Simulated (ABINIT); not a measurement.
Planning a run of ABINIT 10.8.3 on K2Se (Fm-3m). The input:

```
acell 3*1.0 Angstrom
rprim 
  0.000000000000 3.838000000000 3.838000000000
  3.838000000000 0.000000000000 3.838000000000
  3.838000000000 3.838000000000 0.000000000000
ntypat 2
znucl 19 34
natom 3
typat 1 1 2
xred 
  0.250000000000 0.250000000000 0.250000000000
  0.750000000000 0.750000000000 0.750000000000
  0.000000000000 0.000000000000 0.000000000000
pp_dirpath "pseudos"
pseudos "K.upf, Se.upf"
ecut 48
ngkpt 2 2 2
nshiftk 1
shiftk 0 0 0
kptopt 1
chksymbreak 0
istwfk *1
occopt 1
irdwfk 1
optdriver 4
nband 95
gwcalctyp 10
ecutsigx 48
symsigma 1
nkptgw 3
kptgw 
  0.0000000000 0.0000000000 0.0000000000
  0.5000000000 0.0000000000 0.0000000000
  0.5000000000 0.5000000000 0.0000000000
bdgw 
  19 27
  19 27
  19 27
ecuteps 3.9
irdscr 1
ppmodel 1
irdqps 1
indata_prefix "in"
outdata_prefix "out"
tmpdata_prefix "tmp"
```

```sh
OMP_NUM_THREADS=1 mpirun -n 4 abinit run.abi > log
```

Estimate wall time and host memory on 4 MPI ranks of Arm Neoverse V1, shared host.

It took 18 s; on shared hardware allow 9.2 s to 37 s. Peak host memory was 1.7 GiB.

[Paths, hosts, dates, memory and timing lines, banners, echoed tables and standing remarks are left out of the program output.]

[Logs are printed without paths, hosts, clocks, repeated set-up lines and the standing remarks that a program may print on its own settings, such as how far it seeks lower states.]

[Runs of the session that timed out or met a known fault of the program may be left out.]

[Hosts, paths, dates, database ids (printed as entryN), source tags and the programs' standing remarks are cut or masked in the printed files.]

[G0W0 gaps are taken among the corrected bands and points alone; a level outside them can change the order at an edge.]

[Where the unnamed code stands beside ABINIT at settings called matched, ABINIT's density can come from a denser mesh and the files from another edition; pairs whose starting gaps differed by over 0.03 eV were left out, so agreement reads better than it is.]
